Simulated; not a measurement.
# Ti_Al in AlP (F-43m), charge 0, part 2 of 2

One charge state (0) of a substitutional impurity in AlP (F-43m), run in a cell of 64 host atoms with 1 Al taken out and 1 Ti put in.

Plane-wave PAW DFT, LDA; relaxation and single points of a defect supercell.

So far: The structure; Geometry, LDA.

## (3) Single point

Level of this step: plane-wave PAW DFT, LDA; single point of a neutral defect supercell on the structure relaxed with LDA.

The relaxed structure is kept and the sampling changed to a 2×2×2 shifted mesh. This run also reports how far each state near the gap is spread, and the spin density at the nuclei.

The sampling is now a 2×2×2 shifted mesh.

q0_M1.point/input.yaml reads:

```yaml
crystal:
  checkpoint: "../q0_M1.relax_smeared.run"
  host: checkpoint
basis:
  ecutwfc: 420
  xc_grid: 2
hamiltonian:
  xc: lda
kpoints:
  mp_grid: { grid: [2, 2, 2], shift: [0.5, 0.5, 0.5] }
magnetization:
  spin_polarized: true
  initial_magnetization: 1
  spin_locking: { lock_magnetization: hard }
scf:
  occupations: { method: fermi_dirac, width: 0.01 }
  max_iter: 60
output:
  forces: true
  eigenvalues: true
  charged_corrections:
    epsilon: 8.31
    static_epsilon: 10.54
    defect_position: [0.5, 0.5, 0.5]
  eigenstates: { localisation: true }
  populations: true
  efg: {}
  band_densities: [{ bands: [v1, v1] }, { bands: [c1, c1] }]
  write_density: true
  write_potential: true
  volumetric_format: npy
  elf: true
checkpoint:
  write: "../q0_M1.point.run"
  compress: false
  write_wavefunctions: false
  write_every: 100000
```

The run is started by

```
$ dft run input.yaml --threads 4 --pin off --max-ram 9420MiB --backend cpu --events-out ev --progress --plain --runs-dir out
```

Numbers of over 12 decimals in the logs are rounded to 6 here.

Output:

```text
[...]
crystal.checkpoint: the structure is that of <dir>, a `relax` run, at its step 4: its result, under lda at a charge of 0 e; 64 atoms read, 1 with a starting moment; no density is read with it (checkpoint.read); crystal.structure_sha256 for this input is
[...]
Crystal: 64 atoms, lattice volume = 1283.528 Å³
Basis set: ecut = 420 eV, 25173 PW (Γ), exchange–correlation on 150×150×150 points (8 copies of the dense FFT grid, shifted against one another)
Bands: 197, of which v1, the nominal top of the filled ones, is band 133 counted from 1 (132 counted from 0)
Symmetry: 1 space group operations
[...]
k-points: 4 of 8 (time reversal used)
[...]
Starting moments: Σ|m| = 1 μB on 1 of 64 sites
[...]
SCF iter   1: F=—  HF=-41632.548599 eV  |F-HF|=—  |Δ(HF+E_count)|=         —  Δρ=2.46e-2 (↑2.46e-2 ↓2.42e-2)  dr2=4.24e1  dr2_m=6.08e-2  M=1.000 μB ∫|m|=1.046 μB  β_m=0.30  ethr=3.10e-3  ⟨swp⟩=8.0  Hψ=8276  notcnv=0  defer=208
[...]
SCF iter  14: F=-41617.551281 eV  HF=-41617.551281 eV  |F-HF|=4.11e-9  |Δ(HF+E_count)|=  2.91e-11  Δρ=1.21e-6 (↑1.21e-6 ↓6.29e-8)  dr2=9.47e-9  dr2_m=4.29e-9  M=1.000 μB ∫|m|=1.089 μB  ethr=1.40e-12  ⟨swp⟩=20.0  Hψ=15399  notcnv=0
SCF 1 converged in 14 iterations: F = -41617.551281 eV  dr2 = 9.47e-9
[...]
SCF converged after 14 iterations
[...]
Magnetization: 1.0000 μB (133.0000 up, 132.0000 down)
Absolute magnetization: 1.0906 μB (∫|ρ↑−ρ↓|, with the PAW one-centre terms)
[...]
Per-site moments (μB) at R_I (Å): [(6.918546995307477e-5, 0.969873), (0.00034328, 0.970220), (0.000344997, 0.970058), [... 61 left out ...]
Free energy (F): -41617.551281 eV
[...]
Internal energy: -41617.537424 eV  (E = F + TS)
E sigma→0 (E₀):  -41617.544352 eV
Entropy (-TS):   -0.013858 eV (-0.217 meV/atom)
Fermi energy:    6.431347 (↑ 6.431347, ↓ 5.843532) eV
[...]
--- Forces (eV/Å), atoms counted from 1 ---
  atom   1  Al    -0.00157058    -0.00297870     0.00171757
  atom   2  Al     0.00698197    -0.00018135    -0.00645858
  [... 5 atoms left out ...]
  atom   8  P     -0.01032140    -0.02064300     0.01758616
  [... 3 atoms left out ...]
  atom  12  Al     0.00116915    -0.03843772    -0.00334393
  [... 14 atoms left out ...]
  atom  27  Al     0.00540228    -0.00576468    -0.03429824
  [... 3 atoms left out ...]
  atom  31  P     -0.02213245     0.01363019    -0.01612678
  [... 2 atoms left out ...]
  atom  34  Al    -0.04046430     0.00492519    -0.00855429
  [... 7 atoms left out ...]
  atom  42  Al     0.03738696    -0.00776384    -0.00374265
  [... 1 atom left out ...]
  atom  44  Al     0.00077751     0.03346370    -0.00495218
  [... 1 atom left out ...]
  atom  46  P      0.01682628     0.01716149     0.01687918
  [... 6 atoms left out ...]
  atom  53  P      0.02012851    -0.01699339    -0.01473416
  [... 3 atoms left out ...]
  atom  57  Ti     0.00006573     0.00377472    -0.00219722
  [... 7 atoms left out ...]
  max |Σ_I F_I| component: 2.20e-6 eV/Å
--- PAW observables at the nuclei: V_zz in 10²¹ V/m², potentials from the cell's mean, atoms counted from 1 ---
  [... 14 lines on atoms farther from the defect left out ...]
  atom   8  P  V_zz =    -3.542113   η = 0.0034   by run symmetry: allowed
            electrostatic potential = -1494.057811 V   contact ρ = 15878.063017 e/Å³   contact ρ_s (e/Å³): all electrons -0.146487, valence -0.141301
  [... 6 lines on atoms farther from the defect left out ...]
  atom  12  Al V_zz =    +0.320490   η = 0.1908   by run symmetry: allowed
[...]
atom  27  Al V_zz =    +0.312418   η = 0.2004   by run symmetry: allowed
[...]
atom  31  P  V_zz =    -3.523095   η = 0.0054   by run symmetry: allowed
[...]
atom  34  Al V_zz =    +0.319704   η = 0.2035   by run symmetry: allowed
[...]
atom  42  Al V_zz =    +0.319447   η = 0.1845   by run symmetry: allowed
[...]
atom  44  Al V_zz =    +0.303148   η = 0.2157   by run symmetry: allowed
[...]
atom  46  P  V_zz =    -3.530512   η = 0.0020   by run symmetry: allowed
[...]
atom  53  P  V_zz =    -3.529260   η = 0.0033   by run symmetry: allowed
[...]
atom  57  Ti V_zz =    -0.019740   η = 0.7615   by run symmetry: allowed
[...]
--- Band table (eV; the first three rows and the last of 8) ---
[...]
[... further k-points left out ...]
--- Löwdin populations: 64 sites ---
  site symbol       q [e]    m [muB]
     0     Al      2.6234     0.0006
     1     Al      2.6242     0.0015
  [... 5 atoms left out ...]
     7      P      5.3694    -0.0237
  [... 3 atoms left out ...]
    11     Al      2.6381     0.0116
  [... 14 atoms left out ...]
    26     Al      2.6382     0.0118
  [... 3 atoms left out ...]
    30      P      5.3689    -0.0237
  [... 2 atoms left out ...]
    33     Al      2.6382     0.0117
  [... 7 atoms left out ...]
    41     Al      2.6382     0.0118
  [... 1 atom left out ...]
    43     Al      2.6382     0.0118
  [... 1 atom left out ...]
    45      P      5.3691    -0.0237
  [... 6 atoms left out ...]
    52      P      5.3692    -0.0237
  [... 3 atoms left out ...]
    56     Ti     11.2480     0.8537
  [... 7 atoms left out ...]
  spilling = 0.007259 (of n_electrons = 265.000000)
--- Band densities, each state counted as filled ---
  window                                       electrons  max residual (eV)  cut levels
  bands: [v1, v1]                    1.000000 + 1.000000             2.3e-5           6
  bands: [c1, c1]                    1.000000 + 1.000000             2.2e-5           6
```

The job ended after 4.5 min (4 threads of Arm Neoverse V1, shared host; peak memory 4.9 GiB; 18 min of CPU time).

Under LDA at a 2×2×2 shifted mesh the largest force component on this structure is 0.04 eV/Å.

From eigenstates.tsv, first k-point; energies on the run's zero. The participation number counts the atoms that a state is spread over, of 64; bands count from 0.

| spin | band | energy (eV) | occupation | participation | largest share on | share |
| --- | --- | --- | --- | --- | --- | --- |
| down | 126 | 4.390 | 1.00 | 44.6 | P53 | 0.05 |
| down | 127 | 4.596 | 1.00 | 42.5 | P64 | 0.05 |
| down | 128 | 4.597 | 1.00 | 42.4 | P64 | 0.05 |
| down | 129 | 4.627 | 1.00 | 45.2 | P48 | 0.03 |
| down | 130 | 4.882 | 1.00 | 48.6 | P7 | 0.03 |
| down | 131 | 4.884 | 1.00 | 48.6 | P5 | 0.03 |
| down | 132 | 6.803 | 0.00 | 9.9 | Ti57 | 0.30 |
| down | 133 | 6.804 | 0.00 | 9.9 | Ti57 | 0.30 |
| down | 134 | 6.890 | 0.00 | 21.9 | Ti57 | 0.18 |
| down | 135 | 7.079 | 0.00 | 5.5 | Ti57 | 0.41 |
| down | 136 | 7.080 | 0.00 | 5.5 | Ti57 | 0.42 |
| up | 128 | 4.578 | 1.00 | 41.4 | P64 | 0.05 |
| up | 129 | 4.625 | 1.00 | 45.1 | P48 | 0.03 |
| up | 130 | 4.872 | 1.00 | 47.8 | P63 | 0.03 |
| up | 131 | 4.874 | 1.00 | 47.8 | P5 | 0.03 |
| up | 132 | 6.431 | 0.51 | 2.7 | Ti57 | 0.60 |
| up | 133 | 6.431 | 0.51 | 2.7 | Ti57 | 0.60 |
| up | 134 | 6.790 | 0.00 | 10.8 | Ti57 | 0.28 |
| up | 135 | 6.896 | 0.00 | 14.7 | Ti57 | 0.24 |
| up | 136 | 6.897 | 0.00 | 14.7 | Ti57 | 0.24 |
| up | 137 | 7.241 | 0.00 | 24.6 | Ti57 | 0.17 |
| up | 138 | 7.388 | 0.00 | 11.7 | Ti57 | 0.27 |

Valence electrons by atom (Löwdin), nearest atoms first, with the excess over far atoms of the same element, which can also hold differences between inequivalent host sites (the log counts sites from 0):

| atom | distance from the centre (Å) | electrons | excess |
| --- | --- | --- | --- |
| Ti57 | 0.00 | 11.248 | - |
| P46 | 2.38 | 5.369 | 0.055 |
| P31 | 2.38 | 5.369 | 0.055 |
| P8 | 2.38 | 5.369 | 0.055 |
| P53 | 2.39 | 5.369 | 0.055 |
| Al27 | 3.85 | 2.638 | 0.013 |
| Al42 | 3.85 | 2.638 | 0.013 |
| Al12 | 3.85 | 2.638 | 0.013 |

The largest moments in the atoms' spheres: Ti57 0.59, P8 -0.01, P46 -0.01, P53 -0.01, P31 -0.01, Al28 0.00 μB.

Isotropic hyperfine couplings from the contact spin densities (Fermi contact term with core polarisation, no dipolar part), the largest:

| atom | isotope | distance from the centre (Å) | contact spin density (e/Å³) | A (MHz) |
| --- | --- | --- | --- | --- |
| P31 | 31P | 2.38 | -0.148 | -39.7 |
| P53 | 31P | 2.39 | -0.147 | -39.5 |
| P46 | 31P | 2.38 | -0.147 | -39.5 |
| P8 | 31P | 2.38 | -0.146 | -39.3 |
| Al44 | 27Al | 3.85 | 0.151 | 26.0 |
| Al58 | 27Al | 3.86 | 0.151 | 26.0 |
| Al28 | 27Al | 3.86 | 0.150 | 26.0 |
| Al27 | 27Al | 3.85 | 0.150 | 25.9 |
| Al50 | 27Al | 3.86 | 0.150 | 25.9 |
| Al51 | 27Al | 3.86 | 0.150 | 25.9 |

Spin density in the ac plane at fractional y = 0.500, through the centre, with atoms of Al and Ti within 0.45 Å of it.

Ten even steps from '0' (0.00 e/Å³) to '9' (0.47 e/Å³), each cell a mean:
```
0000000000000000000000000000000
0000000000000000000000000000000
0000000000000000000000000000000
0000000000000000000000000000000
0000000000000000000000000000000
0000000000000000000000000000000
0000000000000000000000000000000
0000000000000000000000000000000
0000000000000000000000000000000
0000000000000001100000000000000
0000000000000025410000000000000
0000000000001369851000000000000
0000000000000248631000000000000
0000000000000013200000000000000
0000000000000000000000000000000
0000000000000000000000000000000
0000000000000000000000000000000
0000000000000000000000000000000
0000000000000000000000000000000
0000000000000000000000000000000
0000000000000000000000000000000
0000000000000000000000000000000
0000000000000000000000000000000
0000000000000000000000000000000
```
Columns run along a (10.9 Å), rows up along c (10.9 Å). Atoms in or near the plane, at fractional coordinates: Al at (0.00, 0.00), Al at (0.25, 0.25), Al at (0.00, 0.50), Al at (0.25, 0.75), Al at (0.50, 0.00), Al at (0.75, 0.25), Ti at (0.50, 0.50), Al at (0.75, 0.75).

ELF of down spins in the ac plane at fractional y = 0.500, through the centre, with atoms of Al and Ti within 0.45 Å of it. It is the smooth field of the valence electrons, not physical close to the nuclei.

Ten even steps from '0' (0.02) to '9' (0.70), each cell a mean:
```
0156410000146610036531000125640
3799742112469973489853101358995
4689875335789864579886434688985
1357998558997532246899756998642
0125796216975210013688313886410
0012551011552100001353010254100
0013662002653100002465100464200
0136898448987420135799636997521
3478997547999730148998545898763
5799864224688411126885312578986
1588631001342267752442100247872
1045310000110473581010000024520
0156410000121385771121000125640
3799742112565234423664101358995
4689875335899620037987434688985
1357998558998631147999656998642
0125796216875310024688313886410
0002451011442100001353010253100
0013662002663100002465101464200
0136898438986310125799635997521
3478997547888743367898646898763
5799864223679975689875212578986
1588531001358851279742000247872
1045310000135401015420000024520
```
Columns run along a (10.9 Å), rows up along c (10.9 Å). Atoms in or near the plane, at fractional coordinates: Al at (0.00, 0.00), Al at (0.25, 0.25), Al at (0.00, 0.50), Al at (0.25, 0.75), Al at (0.50, 0.00), Al at (0.75, 0.25), Ti at (0.50, 0.50), Al at (0.75, 0.75).

Electrostatic potential energy in the ac plane at fractional y = 0.500, through the centre, with atoms of Al and Ti within 0.45 Å of it. With pseudopotentials it is smooth inside the atoms' cores, unlike the true potential.

Values in eV, 13 rows by 16 columns, each cell a mean:
```
 -8  -1   8   9  10   9   4  -8  -8  -1   8   9  10   9   3  -8
  5   7   7   6   5   7   7   6   5   7   7   6   5   7   7   6
 10   9   3  -8  -8   0   8   9  10   9   4  -8  -8  -1   8   9
 10   9   2  -9  -7  -3   8  10  10   9   2  -9  -7  -3   8  10
  8   8   7   3   2   6   8   8   7   8   7   3   2   6   7   8
 -7   2   8   9   9   9   4  -8  -9   1   8   9   9   8   5  -5
 -5  -4   8  10  10   9   0 -14 -14  -6   8  10  10   9   1  -9
 -3   4   8   9   9   8   5  -3  -5   3   8   9   9   8   6  -1
  9   8   6  -1  -3   5   8   9   9   8   6  -1  -3   4   8   9
 10   9   1  -8  -6  -4   8  10  10   9   2  -9  -5  -4   8  10
  9   8   4  -6  -7   2   8   9   9   8   5  -6  -7   2   8   9
  2   6   7   8   7   8   7   3   2   6   7   8   7   8   7   3
 -7  -3   8  10  10   9   2  -9  -7  -3   8  10  10   9   2  -9
```
Columns run along a (10.9 Å; values clipped at the 3rd and 97th percentile), rows up along c (10.9 Å). Atoms in or near the plane, at fractional coordinates: Al at (0.00, 0.00), Al at (0.25, 0.25), Al at (0.00, 0.50), Al at (0.25, 0.75), Al at (0.50, 0.00), Al at (0.75, 0.25), Ti at (0.50, 0.50), Al at (0.75, 0.75).

## (4) Outcome

```
charge                                                                 : 0
total moment                                                           : 1.00 μB, locked in the input
energy gained in the first finished relaxation of this state as set up : 0.87 eV, from the randomly displaced start
largest displacement from the ideal sites                              : 0.03 Å
neighbours of Ti57                                                     : P 2.38, P 2.38, P 2.38, P 2.38, Al 3.85, Al 3.86, Al 3.86, Al 3.86, Al 3.86, Al 3.86, Al 3.86, Al 3.86, Al 3.86, Al 3.86 Å
move of Ti57 off its site                                              : 0.00 Å
states at the filling edge                                             : filled in part
largest moment in an atom's sphere                                     : 0.59 μB on Ti57
```

**Reading.** At charge 0 the cell relaxes by 0.87 eV from its start (a figure that depends in part on that start) in its first finished relaxation; after the last one (LDA) atoms stand up to 0.03 Å from the ideal sites. place-levels (LDA) holds charge 0 at 1 μB. The energy fell by 0.866 eV from the randomly displaced start; against the sites as typed, P8 ends farthest off, by 0.03 Å, once the mean shift is taken out. Under LDA at a 2×2×2 shifted mesh, some levels at the filling edge are filled in part, under a smearing of 0.01 eV. Limits: LDA makes the gap too small and tends to spread out bound carriers.

[Logs are printed without paths, hosts, clocks, repeated set-up lines and the standing remarks that a program may print on its own settings, such as how far it seeks lower states.]

[Hosts, paths, dates, database ids (printed as entryN), source tags and the programs' standing remarks are cut or masked in the printed files.]

[A defect's name tells the site on which it was built; relaxed atoms can leave that site.]

[For some hosts the program warned that the k-mesh of the response run may be too coarse for force constants and the static dielectric constant; such warnings are not shown here.]
